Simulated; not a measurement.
# Magnetic state of CoSi from several starts

A self-consistent run ends on one state, which hangs on the start. Several orders of CoSi are therefore started and their energies compared.

Program: an electronic-structure code. Level of theory: PBE; plane-wave spin-polarised DFT, collinear, default PAW files, self-consistent single point. Results are calculated unless marked as measured.

The database entry behind the starting cell differs from later determinations by our own check (0.1 to 0.3 % short, probably kX units), so it need not match the best structure at ambient conditions.

### 1. Starting point

Symmetry: P2_13, No. 198, cubic system. Conventional cell: a = 4.438 Å, b = 4.438 Å, c = 4.438 Å, α = 90.00°, β = 90.00°, γ = 90.00°. Nearest to Co lie 7 Si at 2.28 to 2.47 Å. Nearest to Si lie 7 Co at 2.28 to 2.47 Å. Farther neighbours are not listed.

As a file:

```cif
data_structure
_symmetry_space_group_name_H-M 'P 1'
_symmetry_Int_Tables_number 1
_cell_length_a 4.4380
_cell_length_b 4.4380
_cell_length_c 4.4380
_cell_angle_alpha 90.000
_cell_angle_beta 90.000
_cell_angle_gamma 90.000
_cell_volume 87.41
loop_
_atom_site_label
_atom_site_type_symbol
_atom_site_fract_x
_atom_site_fract_y
_atom_site_fract_z
_atom_site_occupancy
Co1 Co 0.14000 0.14000 0.14000 1
Co2 Co 0.36000 0.86000 0.64000 1
Co3 Co 0.64000 0.36000 0.86000 1
Co4 Co 0.86000 0.64000 0.36000 1
Si5 Si 0.84300 0.84300 0.84300 1
Si6 Si 0.65700 0.15700 0.34300 1
Si7 Si 0.34300 0.65700 0.15700 1
Si8 Si 0.15700 0.34300 0.65700 1
```

### 2. Order 1, typed as ferro ++++

The density is converged from the given moments; the state reached depends on that start.

All moments start parallel, the simplest order.

Input file input.yaml:

```yaml
crystal:
  lattice:
    - [4.438, 0.0, 0.0]
    - [0.0, 4.438, 0.0]
    - [0.0, 0.0, 4.438]
  atoms:
    - { symbol: Co, position: [0.14, 0.14, 0.14], spin: 2.0 }
    - { symbol: Co, position: [0.36, 0.86, 0.64], spin: 2.0 }
    - { symbol: Co, position: [0.64, 0.36, 0.86], spin: 2.0 }
    - { symbol: Co, position: [0.86, 0.64, 0.36], spin: 2.0 }
    - { symbol: Si, position: [0.843, 0.843, 0.843] }
    - { symbol: Si, position: [0.657, 0.157, 0.343] }
    - { symbol: Si, position: [0.343, 0.657, 0.157] }
    - { symbol: Si, position: [0.157, 0.343, 0.657] }
magnetization:
  spin_polarized: true
kpoints:
  mp_grid: { grid: [8, 8, 8] }
hamiltonian:
  xc: pbe
scf:
  occupations: { method: fermi_dirac, width: 0.05 }
  lower_state_search: "off"
checkpoint:
  write: ground.run
  compress: false
  write_wavefunctions: false
  write_every: 100000
```

The run is started by

```console
> dft run input.yaml --threads 4 --pin off --max-ram 8192MiB --backend cpu --events-out ev --progress --plain --runs-dir out
```

Numbers of over 12 decimals in the logs are rounded to 6 here.

Output:

```text
Engine: dft, aarch64-unknown-linux-gnu
Pseudopotentials: kind: paw
Pseudopotential: Co, paw, valence charge 17, recommended cutoff 420 eV (normal), Co.paw
Pseudopotential: Si, paw, valence charge 4, recommended cutoff 420 eV (normal), Si.paw
Functional definition: PBE
  parameter kappa = 0.804
  parameter beta = 0.066725
  exchange = pbe_x(kappa = kappa, mu = beta*pi^2/3)
  correlation = pbe_c(beta = beta)
Crystal: 8 atoms, lattice volume = 87.410 Å³
Basis set: ecut = 420 eV, 1743 PW (Γ)
Bands: 56, of which v1, the nominal top of the filled ones, is band 42 counted from 1 (41 counted from 0)
Symmetry: 12 space group operations
Space group: P213 (ITA 198), of the structure as read, at distance tolerance 4.4e-5 Å
Magnetic group: BNS 198.9 (UNI 1511), of the structure as read, at distance tolerance 4.4e-5 Å
k-points: 45 of 512 (time reversal used)
Non-local potential: Co, projectors of the file, l = 0: 3, l = 1: 2, l = 2: 3, l = 3: 1
Non-local potential: Si, projectors of the file, l = 0: 2, l = 1: 2, l = 2: 2
PAW form: soft (Blöchl's): semilocal exchange-correlation on the pseudo side does not see the compensation charge
PAW one-centre angular grid: Co, 590 points (default); XC on 64 Gauss nodes
PAW one-centre angular grid: Si, 110 points (default); XC on 64 Gauss nodes
Initial density: superposition of atomic densities (chi_scale 0.1, normalization cell)
Starting moments: Σ|m| = 8 μB on 4 of 8 sites
Initial wavefunctions: pseudopotential atomic-orbital guess
Functional: x = pbe(κ = 0.804, μ = 0.219515), c = pbe(β = 0.066725)
SCF iter   1: F=—  HF=-23052.113842 eV  |F-HF|=—  |Δ(HF+E_count)|=         —  Δρ=1.47e-1 (↑8.18e-2 ↓1.47e-1)  dr2=7.45e0  dr2_m=9.93e0  M=2.118 μB ∫|m|=3.317 μB  β_m=0.30  ethr=3.10e-3  ⟨swp⟩=6.8  Hψ=19759  notcnv=0  defer=11
preconditioner: auto → Kerker (q_TF=auto, 2.710 Å⁻¹)  [metal: Δε(μ)=0.008 eV  Ē_g=8.469 eV  σ=0.050 eV  W_gap=0.04  n_scr=26 (ndim 8)  ℏωp=28.6 eV  f_vac=0.000  D(μ)=5.61/eV (n_scr^D=56)]
spin=Collinear: Kerker preconditioning applied to the charge; magnetization (m = ρ↑ − ρ↓) channel mixes plain (no charge-response kernel on spin).
SCF iter   2: F=—  HF=-23052.060349 eV  |F-HF|=—  |Δ(HF+E_count)|=   5.35e-2  Δρ=9.43e-2 (↑9.43e-2 ↓7.51e-2)  dr2=1.58e0  dr2_m=5.42e0  M=2.064 μB ∫|m|=3.168 μB  β_m=0.30  ethr=3.10e-3  ⟨swp⟩=2.0  Hψ=7724  notcnv=0  defer=499
SCF iter   3: F=—  HF=-23052.183258 eV  |F-HF|=—  |Δ(HF+E_count)|=   1.23e-1  Δρ=7.29e-2 (↑6.95e-2 ↓7.29e-2)  dr2=1.20e0  dr2_m=3.89e0  M=1.666 μB ∫|m|=2.729 μB  β_m=0.30  ethr=1.88e-3  ⟨swp⟩=2.5  Hψ=6121  notcnv=0  defer=499
SCF iter   4: F=—  HF=-23052.040563 eV  |F-HF|=—  |Δ(HF+E_count)|=   1.43e-1  Δρ=5.96e-2 (↑5.96e-2 ↓4.77e-2)  dr2=1.42e-1  dr2_m=2.30e0  M=1.558 μB ∫|m|=2.533 μB  β_m=0.30  ethr=1.43e-3  ⟨swp⟩=2.4  Hψ=7716  notcnv=0  defer=499
SCF iter   5: F=—  HF=-23052.193805 eV  |F-HF|=—  |Δ(HF+E_count)|=   1.53e-1  Δρ=5.01e-2 (↑5.01e-2 ↓4.89e-2)  dr2=8.28e-3  dr2_m=1.96e0  M=1.153 μB ∫|m|=2.112 μB  β_m=0.30  ethr=1.69e-4  ⟨swp⟩=2.5  Hψ=7390  notcnv=0  defer=477
SCF iter   6: F=—  HF=-23052.321799 eV  |F-HF|=—  |Δ(HF+E_count)|=   1.28e-1  Δρ=4.44e-2 (↑4.44e-2 ↓4.14e-2)  dr2=9.70e-3  dr2_m=1.47e0  M=0.912 μB ∫|m|=1.802 μB  β_m=0.30  ethr=9.85e-6  ⟨swp⟩=2.0  Hψ=9122  notcnv=0  defer=477
SCF iter   7: F=—  HF=-23052.414866 eV  |F-HF|=—  |Δ(HF+E_count)|=   9.31e-2  Δρ=3.76e-2 (↑3.69e-2 ↓3.76e-2)  dr2=4.45e-4  dr2_m=1.11e0  M=0.712 μB ∫|m|=1.520 μB  β_m=0.30  ethr=9.85e-6  ⟨swp⟩=2.4  Hψ=7125  notcnv=0  defer=477
SCF iter   8: F=—  HF=-23052.485580 eV  |F-HF|=—  |Δ(HF+E_count)|=   7.07e-2  Δρ=3.31e-2 (↑3.16e-2 ↓3.31e-2)  dr2=2.02e-3  dr2_m=8.39e-1  M=0.545 μB ∫|m|=1.272 μB  β_m=0.30  ethr=5.30e-7  ⟨swp⟩=2.8  Hψ=9002  notcnv=0  defer=477
SCF iter   9: F=—  HF=-23052.539122 eV  |F-HF|=—  |Δ(HF+E_count)|=   5.35e-2  Δρ=2.88e-2 (↑2.73e-2 ↓2.88e-2)  dr2=2.11e-3  dr2_m=6.31e-1  M=0.407 μB ∫|m|=1.055 μB  β_m=0.30  ethr=5.30e-7  ⟨swp⟩=2.7  Hψ=8886  notcnv=0  defer=477
SCF iter  10: F=—  HF=-23052.578628 eV  |F-HF|=—  |Δ(HF+E_count)|=   3.95e-2  Δρ=2.41e-2 (↑2.41e-2 ↓2.37e-2)  dr2=1.04e-4  dr2_m=4.57e-1  M=0.309 μB ∫|m|=0.877 μB  β_m=0.30  ethr=5.30e-7  ⟨swp⟩=2.5  Hψ=8791  notcnv=0  defer=477
[...]
spin-set hold released at iteration 10 (site moments contracting): the magnetisation degrees of freedom join the quasi-Newton model from the next iteration; the mixer history was flushed
[...]
SCF iter  12: F=—  HF=-23052.667582 eV  |F-HF|=—  |Δ(HF+E_count)|=   5.98e-2  Δρ=6.85e-3 (↑6.85e-3 ↓5.51e-3)  dr2=1.01e-3  dr2_m=3.06e-2  M=0.076 μB ∫|m|=0.259 μB  β_m=0.59  ethr=5.72e-8  ⟨swp⟩=4.2  Hψ=14999  notcnv=0  defer=500
SCF iter  13: F=—  HF=-23052.675355 eV  |F-HF|=—  |Δ(HF+E_count)|=   7.77e-3  Δρ=1.44e-3 (↑1.20e-3 ↓1.44e-3)  dr2=3.33e-3  dr2_m=1.32e-4  M=0.004 μB ∫|m|=0.031 μB  β_m=0.46  ethr=5.72e-8  ⟨swp⟩=3.1  Hψ=11614  notcnv=0  defer=500
SCF iter  14: F=—  HF=-23052.674957 eV  |F-HF|=—  |Δ(HF+E_count)|=   3.98e-4  Δρ=4.07e-4 (↑4.07e-4 ↓3.66e-4)  dr2=6.46e-6  dr2_m=1.14e-4  M=0.004 μB ∫|m|=0.030 μB  β_m=0.73  ethr=5.72e-8  ⟨swp⟩=3.0  Hψ=9001  notcnv=0  defer=500
SCF iter  15: F=—  HF=-23052.675180 eV  |F-HF|=—  |Δ(HF+E_count)|=   2.23e-4  Δρ=2.15e-4 (↑8.43e-5 ↓2.15e-4)  dr2=1.45e-5  dr2_m=1.52e-5  M=0.002 μB ∫|m|=0.008 μB  β_m=0.70  ethr=7.69e-9  ⟨swp⟩=3.0  Hψ=9247  notcnv=0  defer=500
SCF iter  16: F=—  HF=-23052.675185 eV  |F-HF|=—  |Δ(HF+E_count)|=   4.90e-6  Δρ=4.27e-5 (↑1.40e-5 ↓4.27e-5)  dr2=1.44e-6  dr2_m=3.51e-7  M=0.000 μB ∫|m|=0.001 μB  β_m=0.76  ethr=7.69e-9  ⟨swp⟩=2.0  Hψ=6702  notcnv=0  defer=500
iter 17 did not close the SCF: its close was put off for a magnetic moment that had not settled (scf_convergence_deferred on its scf_iter line)
SCF iter  17: F=-23052.675185 eV  HF=-23052.675185 eV  |F-HF|=1.23e-8  |Δ(HF+E_count)|=   2.15e-7  Δρ=5.19e-6 (↑5.19e-6 ↓3.53e-6)  dr2=1.65e-8  dr2_m=6.73e-9  M=0.000 μB ∫|m|=0.000 μB  β_m=0.88  ethr=1.19e-10  ⟨swp⟩=2.0  Hψ=12974  notcnv=0
iter 18 did not close the SCF: its close was put off for a magnetic moment that had not settled (scf_convergence_deferred on its scf_iter line)
SCF iter  18: F=-23052.675185 eV  HF=-23052.675185 eV  |F-HF|=7.97e-8  |Δ(HF+E_count)|=   3.20e-8  Δρ=6.76e-6 (↑6.76e-6 ↓5.75e-6)  dr2=8.88e-8  dr2_m=6.38e-10  M=0.000 μB ∫|m|=0.000 μB  β_m=0.94  ethr=1.97e-11  ⟨swp⟩=1.0  Hψ=13707  notcnv=0  recentre
SCF iter  19: F=-23052.675185 eV  HF=-23052.675185 eV  |F-HF|=7.09e-10  |Δ(HF+E_count)|=   9.41e-9  Δρ=7.54e-7 (↑7.47e-7 ↓7.54e-7)  dr2=1.23e-9  dr2_m=1.89e-11  M=-0.000 μB ∫|m|=0.000 μB  ethr=1.97e-11  ⟨swp⟩=1.0  Hψ=14199  notcnv=0
WARN: the starting moments were not kept: the SCF closed with an absolute magnetisation of 7.7e-6 μB, where they sum to 8 μB in size (4 sites). That is at most 0.1 of that sum. Measured as dr2_m measures the in/out step, that magnetisation stands 3.2e-12 eV from none, at or under the dr2_threshold of 1.0e-7 eV: it is no larger than a step whose dr2_m would equal this threshold. The system may hold no moment; this SCF [...]
SCF 1 converged in 19 iterations: F = -23052.675185 eV  dr2 = 1.23e-9
  greatest PAW one-centre occupation: 1.000 electrons in one spin orbital (limit 2), on the Co atom at site 1 (counted from 0), in its partial waves of l = 1
SCF converged after 19 iterations
Magnetization: -0.0000 μB (42.0000 up, 42.0000 down)
Absolute magnetization: 0.0000 μB (∫|ρ↑−ρ↓|, with the PAW one-centre terms)
Spin contamination: 0.0000 ħ² per cell (⟨S²⟩ above its minimum at these occupations)
Per-site moments (μB) at R_I (Å): [(1.5951340875945395e-7, 0.941734), (1.5951340836231602e-7, 0.941734), (1.5951340876070963e-7, 0.941734), (1.5951340861051337e-7, 0.941734), (-1.1774978105552729e-7, 0.941734), (-1.1774978141796553e-7, 0.941734), (-1.1774978119301537e-7, 0.941734), (-1.1774978140158643e-7, 0.941734)]
Free energy (F): -23052.675185 eV
Harris-Foulkes:  -23052.675185 eV  (|F-HF|=7.09e-10)
Internal energy: -23052.660870 eV  (E = F + TS)
E sigma→0 (E₀):  -23052.668028 eV
Entropy (-TS):   -0.014315 eV (-1.789 meV/atom)
Fermi energy:    16.650574 eV
--- Per-component energies (eV) ---
  E_band       = -953.277282
  E_kinetic    = 2009.781650
  E_local      = -14252.569100  (includes V_loc(G=0)·N_el)
  E_nonlocal   = 1921.627586
  E_hartree    = 6185.673618
  E_xc         = -869.368651
  E_vxc        = -1025.150013  (∫ρ·V_xc dr)
  E_paw        = -8118.653556  (= ΣΔE_a)
  E_vpaw       = -1978.309496  (= ΣTr[D̂ρ^β])
  E_aug_tail   = 0.000384  (compensation charges beyond the density's cutoff)
  E_ewald      = -9929.152802
  E_smearing   = -0.014315  (= −TS)
  E_closure    = 0.000000  (closes the sum)
  Σ components = -23052.675185   (vs F -23052.675185, Δ=0.00e0)
```

Run time: 25 s. Hardware: 4 threads of Arm Neoverse V1, shared host; peak memory 0.56 GiB.

The site moment vanishes on all atoms.

The run ends non-magnetic by the rule used here (no moment over 0.15 μB; the largest is 0.000).

### 3. Run 2 (antiferro q=(0,0,1/2) +−+−+−+−)

Wavevectors q are in fractions of the reciprocal vectors of the first cell as typed.

Opposed moments come next; the k mesh has the same density, so that energies compare.

The cell is doubled to 16 atoms to hold this order.

Input file input.yaml:

```yaml
crystal:
  lattice:
    - [4.438, 0.0, 0.0]
    - [0.0, 4.438, 0.0]
    - [0.0, 0.0, 8.876]
  atoms:
    - { symbol: Co, position: [0.14, 0.14, 0.07], spin: 2.0 }
    - { symbol: Co, position: [0.14, 0.14, 0.57], spin: -2.0 }
    - { symbol: Co, position: [0.36, 0.86, 0.32], spin: 2.0 }
    - { symbol: Co, position: [0.36, 0.86, 0.82], spin: -2.0 }
    - { symbol: Co, position: [0.64, 0.36, 0.43], spin: 2.0 }
    - { symbol: Co, position: [0.64, 0.36, 0.93], spin: -2.0 }
    - { symbol: Co, position: [0.86, 0.64, 0.18], spin: 2.0 }
    - { symbol: Co, position: [0.86, 0.64, 0.68], spin: -2.0 }
    - { symbol: Si, position: [0.843, 0.843, 0.4215] }
    - { symbol: Si, position: [0.843, 0.843, 0.9215] }
    - { symbol: Si, position: [0.657, 0.157, 0.1715] }
    - { symbol: Si, position: [0.657, 0.157, 0.6715] }
    - { symbol: Si, position: [0.343, 0.657, 0.0785] }
    - { symbol: Si, position: [0.343, 0.657, 0.5785] }
    - { symbol: Si, position: [0.157, 0.343, 0.3285] }
    - { symbol: Si, position: [0.157, 0.343, 0.8285] }
magnetization:
  spin_polarized: true
kpoints:
  mp_grid: { grid: [8, 8, 4] }
hamiltonian:
  xc: pbe
scf:
  occupations: { method: fermi_dirac, width: 0.05 }
  lower_state_search: "off"
checkpoint:
  write: ground.run
  compress: false
  write_wavefunctions: false
  write_every: 100000
```

Output:

```text
[...]
Crystal: 16 atoms, lattice volume = 174.820 Å³
Basis set: ecut = 420 eV, 3429 PW (Γ)
Bands: 111, of which v1, the nominal top of the filled ones, is band 84 counted from 1 (83 counted from 0)
Symmetry: 2 space group operations
[...]
k-points: 90 of 256 (time reversal used)
[...]
Starting moments: Σ|m| = 16 μB on 8 of 16 sites
Starting magnetic order: antiferromagnet; a translation exchanges its spin sublattices: spin-degenerate at every k-point
[...]
SCF iter   1: F=—  HF=-46104.720173 eV  |F-HF|=—  |Δ(HF+E_count)|=         —  Δρ=1.15e-1 (↑1.15e-1 ↓1.15e-1)  dr2=1.50e1  dr2_m=1.84e1  M=0.000 μB ∫|m|=6.724 μB  β_m=0.30  ethr=3.10e-3  ⟨swp⟩=6.0  Hψ=38120  notcnv=0  defer=75
[...]
SCF iter  24: F=-46105.350370 eV  HF=-46105.350370 eV  |F-HF|=1.31e-10  |Δ(HF+E_count)|=  4.80e-10  Δρ=2.15e-7 (↑2.15e-7 ↓2.15e-7)  dr2=1.74e-10  dr2_m=1.99e-11  M=0.000 μB ∫|m|=0.000 μB  ethr=3.80e-12  ⟨swp⟩=1.0  Hψ=21417  notcnv=0
[...]
SCF 1 converged in 24 iterations: F = -46105.350370 eV  dr2 = 1.74e-10
[...]
SCF converged after 24 iterations
Magnetization: 0.0000 μB (84.0000 up, 84.0000 down)
Absolute magnetization: 0.0000 μB (∫|ρ↑−ρ↓|, with the PAW one-centre terms)
[...]
Per-site moments (μB) at R_I (Å): [(-2.0341403379071204e-6, 0.941734), (2.0341403379071204e-6, 0.941734), (-6.92659112711125e-9, 0.941734), (6.92659112711126e-9, 0.941734), (-2.0341403379071196e-6, 0.941734), (2.034140337907119e-6, 0.941734), (-6.926591127111149e-9, 0.941734), (6.926591127111108e-9, 0.941734), (-4.557254520686685e-8, 0.941734), (4.557254520686673e-8, 0.941734), (-4.472333030256643e-8, 0.941734), (4.472333030256623e-8, 0.941734), (-4.557254520686658e-8, 0.941734), (4.557254520686672e-8, 0.941734), (-4.472333030256646e-8, 0.941734), (4.4723330302566385e-8, 0.941734)]
Free energy (F): -46105.350370 eV
[...]
Internal energy: -46105.321740 eV  (E = F + TS)
E sigma→0 (E₀):  -46105.336055 eV
Entropy (-TS):   -0.028630 eV (-1.789 meV/atom)
Fermi energy:    16.650582 eV
[...]
```

It took 2.2 min on 4 threads; peak memory 2 GiB.

The site moment vanishes on all atoms.

The run ends non-magnetic by the rule used here (no moment over 0.15 μB; the largest is 0.000).

### 4. Results

```json
{"lowest state found": "non-magnetic", "starts that kept a moment": "0 of 2"}
```

What this shows: None of the 2 starts keeps a moment, so these runs find no magnetism at this level; orders in larger cells may still exist. The runs' energies spread over under 0.001 meV an atom.

**Limits.** Only free energies at a smearing of 0.05 eV are compared; with states at the Fermi level the differences shift at zero width. Only 1 distinct end states were reached, which is no proof of the ground state: further patterns and wavevectors are not in the ranking. The cell is a database entry; whether it is the phase that this substance takes at low temperature was not checked, so the results belong to this structure alone. The program's own search for lower states was off in the run that this rests on.

[Logs and program files are shortened in this print: banners, set-up blocks, solver, clock and traceback lines can be left out without a mark of their own.]

[Logs are printed without paths, hosts, clocks, repeated set-up lines and the standing remarks that a program may print on its own settings, such as how far it seeks lower states.]

[Hosts, paths, dates, database ids (printed as entryN), source tags and the programs' standing remarks are cut or masked in the printed files.]

[Where a cell is said to come from a database of computed structures, the database is the Materials Project.]
